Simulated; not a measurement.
# Charge state 0 of H_i (antibonding, by C) in C (Fd-3m), part 2 of 2

One charge state (0) of a hydrogen interstitial in C (Fd-3m), run in a cell of 128 host atoms with 1 H put in.

Plane-wave PAW DFT, PBEsol; relaxation and single points of a defect supercell.

So far: Set-up; Relaxation, PBEsol.

## Step 3: Single point on the relaxed structure

Level of this step: plane-wave PAW DFT, PBEsol; single point of a neutral defect supercell on the structure relaxed with PBEsol; PAW set soft_1.

Defect states can disperse in a cell of this size, so the energy is taken again at a 2×2×2 shifted mesh, on the relaxed structure. This run also reports how far each state near the gap is spread, and the spin density at the nuclei.

The sampling is now a 2×2×2 shifted mesh.

The input, q0_M1.point/input.yaml:

```yaml
crystal:
  checkpoint: "../q0_M1.relax.run"
  host: checkpoint
basis:
  ecutwfc: 420
  xc_grid: 2
hamiltonian:
  xc: pbesol
  pseudopotentials: { kind: paw, paw: { folder: soft_1 }, xc_functional: pbe }
kpoints:
  mp_grid: { grid: [2, 2, 2], shift: [0.5, 0.5, 0.5] }
magnetization:
  spin_polarized: true
  initial_magnetization: 1
  spin_locking: { lock_magnetization: hard }
scf:
  occupations: { method: fermi_dirac, width: 0.01 }
  max_iter: 60
output:
  forces: true
  eigenvalues: true
  charged_corrections:
    epsilon: 5.87
    static_epsilon: 5.87
    defect_position: [0.634029, 0.455324, 0.455324]
  eigenstates: { localisation: true }
  populations: true
  efg: {}
checkpoint:
  read: "../q0_M1.relax.run"
  write: "../q0_M1.point.run"
  compress: false
  write_wavefunctions: false
  write_every: 100000
```

Run with:

```console
dft run input.yaml --threads 4 --pin off --max-ram 7536MiB --backend cpu --events-out ev --progress --plain --runs-dir out
```

Numbers of over 12 decimals in the logs are rounded to 6 here.

The log of the run:

```text
[...]
crystal.checkpoint: the structure is that of <dir>, a `relax` run, at its step 6: its result, under pbesol at a charge of 0 e; 129 atoms read, 0 with a starting moment; crystal.structure_sha256 for this input is
[...]
Crystal: 129 atoms, lattice volume = 718.100 Å³
Basis set: ecut = 420 eV, 14163 PW (Γ), exchange–correlation on 144×144×144 points (8 copies of the dense FFT grid, shifted against one another)
Bands: 386, of which v1, the nominal top of the filled ones, is band 257 counted from 1 (256 counted from 0)
Symmetry: 1 space group operations
[...]
k-points: 4 of 8 (time reversal used)
[...]
Starting moments: Σ|m| = 1 μB on 129 of 129 sites; this step starts from the density that it was given
[...]
iter 1 solved again at ethr=4.78e-6 eV; its pass at ethr=3.10e-3 eV (dr2=2.45e-2 eV) is discarded
[...]
SCF iter   6: F=-31583.264008 eV  HF=-31583.264008 eV  |F-HF|=8.51e-10  |Δ(HF+E_count)|=   1.38e-8  Δρ=8.58e-7 (↑7.40e-7 ↓8.58e-7)  dr2=1.05e-8  dr2_m=3.63e-10  M=1.000 μB ∫|m|=1.065 μB  ethr=1.95e-11  ⟨swp⟩=9.8  Hψ=11217  notcnv=0
SCF 1 converged in 6 iterations: F = -31583.264008 eV  dr2 = 1.05e-8
[...]
SCF converged after 6 iterations
Stability checked in part: among states of this total moment the steps that led to this state did not find it unstable. No probe was made; neither looks for a lower state of another moment (fixed_total_moment; see scf.lower_state_search)
Magnetization: 1.0000 μB (257.0000 up, 256.0000 down)
Absolute magnetization: 1.0673 μB (∫|ρ↑−ρ↓|, with the PAW one-centre terms)
[...]
Per-site moments (μB) at R_I (Å): [(4.388678830261666e-5, 0.634378), (3.048536218361817e-5, 0.634398), (0.000236699, 0.634111), [... 126 left out ...]
Free energy (F): -31583.264008 eV
[...]
Internal energy: -31583.264008 eV  (E = F + TS)
E sigma→0 (E₀):  -31583.264008 eV
Fermi energy:    16.214121 (↑ 16.814555, ↓ 15.000806) eV
[...]
--- Forces (eV/Å), atoms counted from 1 ---
  atom   1  C      0.03584916     0.03367296     0.03411910
  atom   2  C     -0.03381806    -0.03514803    -0.03575279
  [... 75 atoms left out ...]
  atom  78  C     -0.05048966    -0.04896205    -0.09679642
  [... 5 atoms left out ...]
  atom  84  C     -0.05098752    -0.10335983    -0.05091927
  atom  85  C      0.06660386     0.00464529     0.00069626
  atom  86  C     -0.00900901    -0.01549560    -0.01711835
  [... 21 atoms left out ...]
  atom 108  C     -0.10006846    -0.05012970    -0.05202124
  atom 109  C      0.00001457     0.07082691    -0.00298138
  [... 5 atoms left out ...]
  atom 115  C      0.00123405     0.00233290     0.06588198
  atom 116  C     -0.01589762    -0.01685546    -0.00657124
  atom 117  C      0.03449854     0.03463511     0.03155325
  [... 11 atoms left out ...]
  atom 129  H      0.02795168     0.02444142     0.02797851
  max |Σ_I F_I| component: 1.08e-6 eV/Å
--- PAW observables at the nuclei: V_zz in 10²¹ V/m², potentials from the cell's mean, atoms counted from 1 ---
  [... 154 lines on atoms farther from the defect left out ...]
  atom  78  C  V_zz =    -0.345460   η = 0.5150   by run symmetry: allowed
            electrostatic potential = -419.178699 V   contact ρ = 860.274506 e/Å³   contact ρ_s (e/Å³): all electrons +0.409789, valence +0.421925
  [... 10 lines on atoms farther from the defect left out ...]
  atom  84  C  V_zz =    -0.343500   η = 0.5160   by run symmetry: allowed
[...]
atom  85  C  V_zz =    -0.014682   η = 0.0799   by run symmetry: allowed
[...]
atom  86  C  V_zz =    -0.344924   η = 0.5709   by run symmetry: allowed
[...]
atom 108  C  V_zz =    -0.344367   η = 0.5144   by run symmetry: allowed
[...]
atom 109  C  V_zz =    -0.013501   η = 0.1106   by run symmetry: allowed
[...]
atom 115  C  V_zz =    -0.014848   η = 0.0486   by run symmetry: allowed
[...]
atom 116  C  V_zz =    -0.343941   η = 0.5708   by run symmetry: allowed
[...]
atom 117  C  V_zz =    -0.019281   η = 0.0692   by run symmetry: allowed
[...]
atom 129  H  V_zz =    -0.013528   η = 0.1713   by run symmetry: allowed
[...]
--- Band table (eV; the first three rows and the last of 8) ---
[...]
[... further k-points left out ...]
--- Löwdin populations: 129 sites ---
  site symbol       q [e]    m [muB]
     0      C      3.9872     0.0001
     1      C      3.9874     0.0002
  [... 75 atoms left out ...]
    77      C      3.9901     0.0329
  [... 5 atoms left out ...]
    83      C      3.9901     0.0328
    84      C      4.0112     0.0021
    85      C      3.9902     0.0325
  [... 21 atoms left out ...]
   107      C      3.9901     0.0329
   108      C      4.0113     0.0020
  [... 5 atoms left out ...]
   114      C      4.0112     0.0021
   115      C      3.9902     0.0325
   116      C      4.0108     0.0016
  [... 11 atoms left out ...]
   128      H      0.8263     0.4619
  spilling = 0.003289 (of n_electrons = 513.000000)
```

Run time: 3.6 min. Hardware: 4 threads of Arm Neoverse V2, shared host; peak memory 5.5 GiB.

The column dr2 measures how far the density is from self-consistency, as an energy; F and HF (Harris–Foulkes) agree once it is small.

Under PBEsol at a 2×2×2 shifted mesh the largest force component on this structure is 0.10 eV/Å, so it isn't at rest in these settings.

From eigenstates.tsv, first k-point; energies on the run's zero. The participation number counts the atoms that a state is spread over, of 129; bands count from 0.

| spin | band | energy (eV) | occupation | participation | largest share on | share |
| --- | --- | --- | --- | --- | --- | --- |
| down | 250 | 12.035 | 1.00 | 94.8 | C33 | 0.02 |
| down | 251 | 12.297 | 1.00 | 128.2 | C24 | 0.01 |
| down | 252 | 12.297 | 1.00 | 128.2 | C128 | 0.01 |
| down | 253 | 12.820 | 1.00 | 128.2 | C117 | 0.01 |
| down | 254 | 13.333 | 1.00 | 128.2 | C85 | 0.01 |
| down | 255 | 13.333 | 1.00 | 128.2 | C109 | 0.01 |
| down | 256 | 16.662 | 0.00 | 10.3 | H129 | 0.29 |
| down | 257 | 18.068 | 0.00 | 127.8 | C78 | 0.01 |
| down | 258 | 18.068 | 0.00 | 127.8 | C84 | 0.01 |
| down | 259 | 18.084 | 0.00 | 124.4 | C117 | 0.01 |
| down | 260 | 18.126 | 0.00 | 122.3 | C109 | 0.01 |
| up | 251 | 12.289 | 1.00 | 128.2 | C24 | 0.01 |
| up | 252 | 12.289 | 1.00 | 128.2 | C7 | 0.01 |
| up | 253 | 12.812 | 1.00 | 128.1 | C117 | 0.01 |
| up | 254 | 13.325 | 1.00 | 128.1 | C127 | 0.01 |
| up | 255 | 13.325 | 1.00 | 128.2 | C23 | 0.01 |
| up | 256 | 15.530 | 1.00 | 7.4 | H129 | 0.35 |
| up | 257 | 18.059 | 0.00 | 127.8 | C78 | 0.01 |
| up | 258 | 18.059 | 0.00 | 127.8 | C84 | 0.01 |
| up | 259 | 18.076 | 0.00 | 124.6 | C117 | 0.01 |
| up | 260 | 18.118 | 0.00 | 122.3 | C109 | 0.01 |
| up | 261 | 18.118 | 0.00 | 122.3 | C115 | 0.01 |

Under PBEsol at the first k-point of a 2×2×2 shifted mesh, the highest filled state is spin up, spread over 7 of 129 atoms, and the lowest empty one, 1.13 eV above it, is spin down, spread over 10 of 129 atoms.

Valence electrons by atom (Löwdin), nearest atoms first, with the excess over far atoms of the same element, which can also hold differences between inequivalent host sites (the log counts sites from 0):

| atom | distance from the centre (Å) | electrons | excess |
| --- | --- | --- | --- |
| H129 | 0.43 | 0.826 | - |
| C85 | 1.12 | 4.011 | 0.024 |
| C84 | 1.59 | 3.990 | 0.003 |
| C78 | 1.59 | 3.990 | 0.003 |
| C86 | 1.60 | 3.990 | 0.003 |
| C109 | 1.74 | 4.011 | 0.024 |
| C115 | 1.74 | 4.011 | 0.024 |
| C117 | 1.74 | 4.011 | 0.024 |

The largest moments in the atoms' spheres: H129 0.36, C102 0.03, C54 0.02, C114 0.02, C118 0.02, C78 0.02 μB.

Contact couplings A = (2/3) μ0 ge μB gN μN ρs / (2S h), for each element's most abundant magnetic isotope:

| atom | isotope | distance from the centre (Å) | contact spin density (e/Å³) | A (MHz) |
| --- | --- | --- | --- | --- |
| H129 | 1H | 0.43 | 1.83 | 1210.0 |
| C78 | 13C | 1.59 | 0.410 | 68.3 |
| C108 | 13C | 2.08 | 0.409 | 68.2 |
| C84 | 13C | 1.59 | 0.408 | 68.0 |
| C110 | 13C | 2.08 | 0.400 | 66.7 |
| C86 | 13C | 1.60 | 0.399 | 66.5 |
| C116 | 13C | 2.08 | 0.399 | 66.4 |
| C102 | 13C | 3.26 | 0.336 | 56.0 |
| C114 | 13C | 3.26 | 0.334 | 55.6 |
| C54 | 13C | 2.66 | 0.334 | 55.6 |

## Step 4: Summary of results

- charge: 0
- total moment: 1.00 μB, locked in the input
- energy gained in the first finished relaxation of this state as set up: 8.14 eV, from the start as set up
- largest displacement from the places given at the start: 0.43 Å
- neighbours of H129: C 1.54, C 1.54, C 1.54, C 1.55, C 1.80, C 1.80, C 1.80, C 1.81, C 1.81, C 1.81 Å
- highest filled state at the first k-point: spin up, spread over 7 of 129 atoms
- lowest empty state at the first k-point: 1.13 eV above it, spin down, spread over 10 of 129 atoms
- largest moment in an atom's sphere: 0.36 μB on H129
- largest contact hyperfine coupling: 1210 MHz (1H, H129)

**Reading.** At charge 0 the cell relaxes by 8.14 eV from its start (a figure that depends in part on that start) in its first finished relaxation; after the last one (PBEsol) atoms stand up to 0.43 Å from the places given at the start; at the first k-point the highest filled state is spread over 7 of 129 atoms and the lowest empty one lies 1.13 eV above it. place-levels (PBEsol) holds charge 0 at 1 μB, and puts (+1/0) at 2.09 eV and (0/−1) at 3.29 eV above the valence top, with a gap of 4.02 eV. The energy fell by 8.144 eV from the randomly displaced start; against the sites as typed, H129 ends farthest off, by 0.43 Å, once the mean shift is taken out. What this leaves open: PBEsol makes the gap too small and tends to spread out bound carriers; force components of up to 0.10 eV/Å remain in a run at the final settings.

[Logs are printed without paths, hosts, clocks, repeated set-up lines and the standing remarks that a program may print on its own settings, such as how far it seeks lower states.]

[Hosts, paths, dates, database ids (printed as entryN), source tags and the programs' standing remarks are cut or masked in the printed files.]

[A defect's name tells the site on which it was built; relaxed atoms can leave that site.]

[For some hosts the program warned that the k-mesh of the response run may be too coarse for force constants and the static dielectric constant; such warnings are not shown here.]
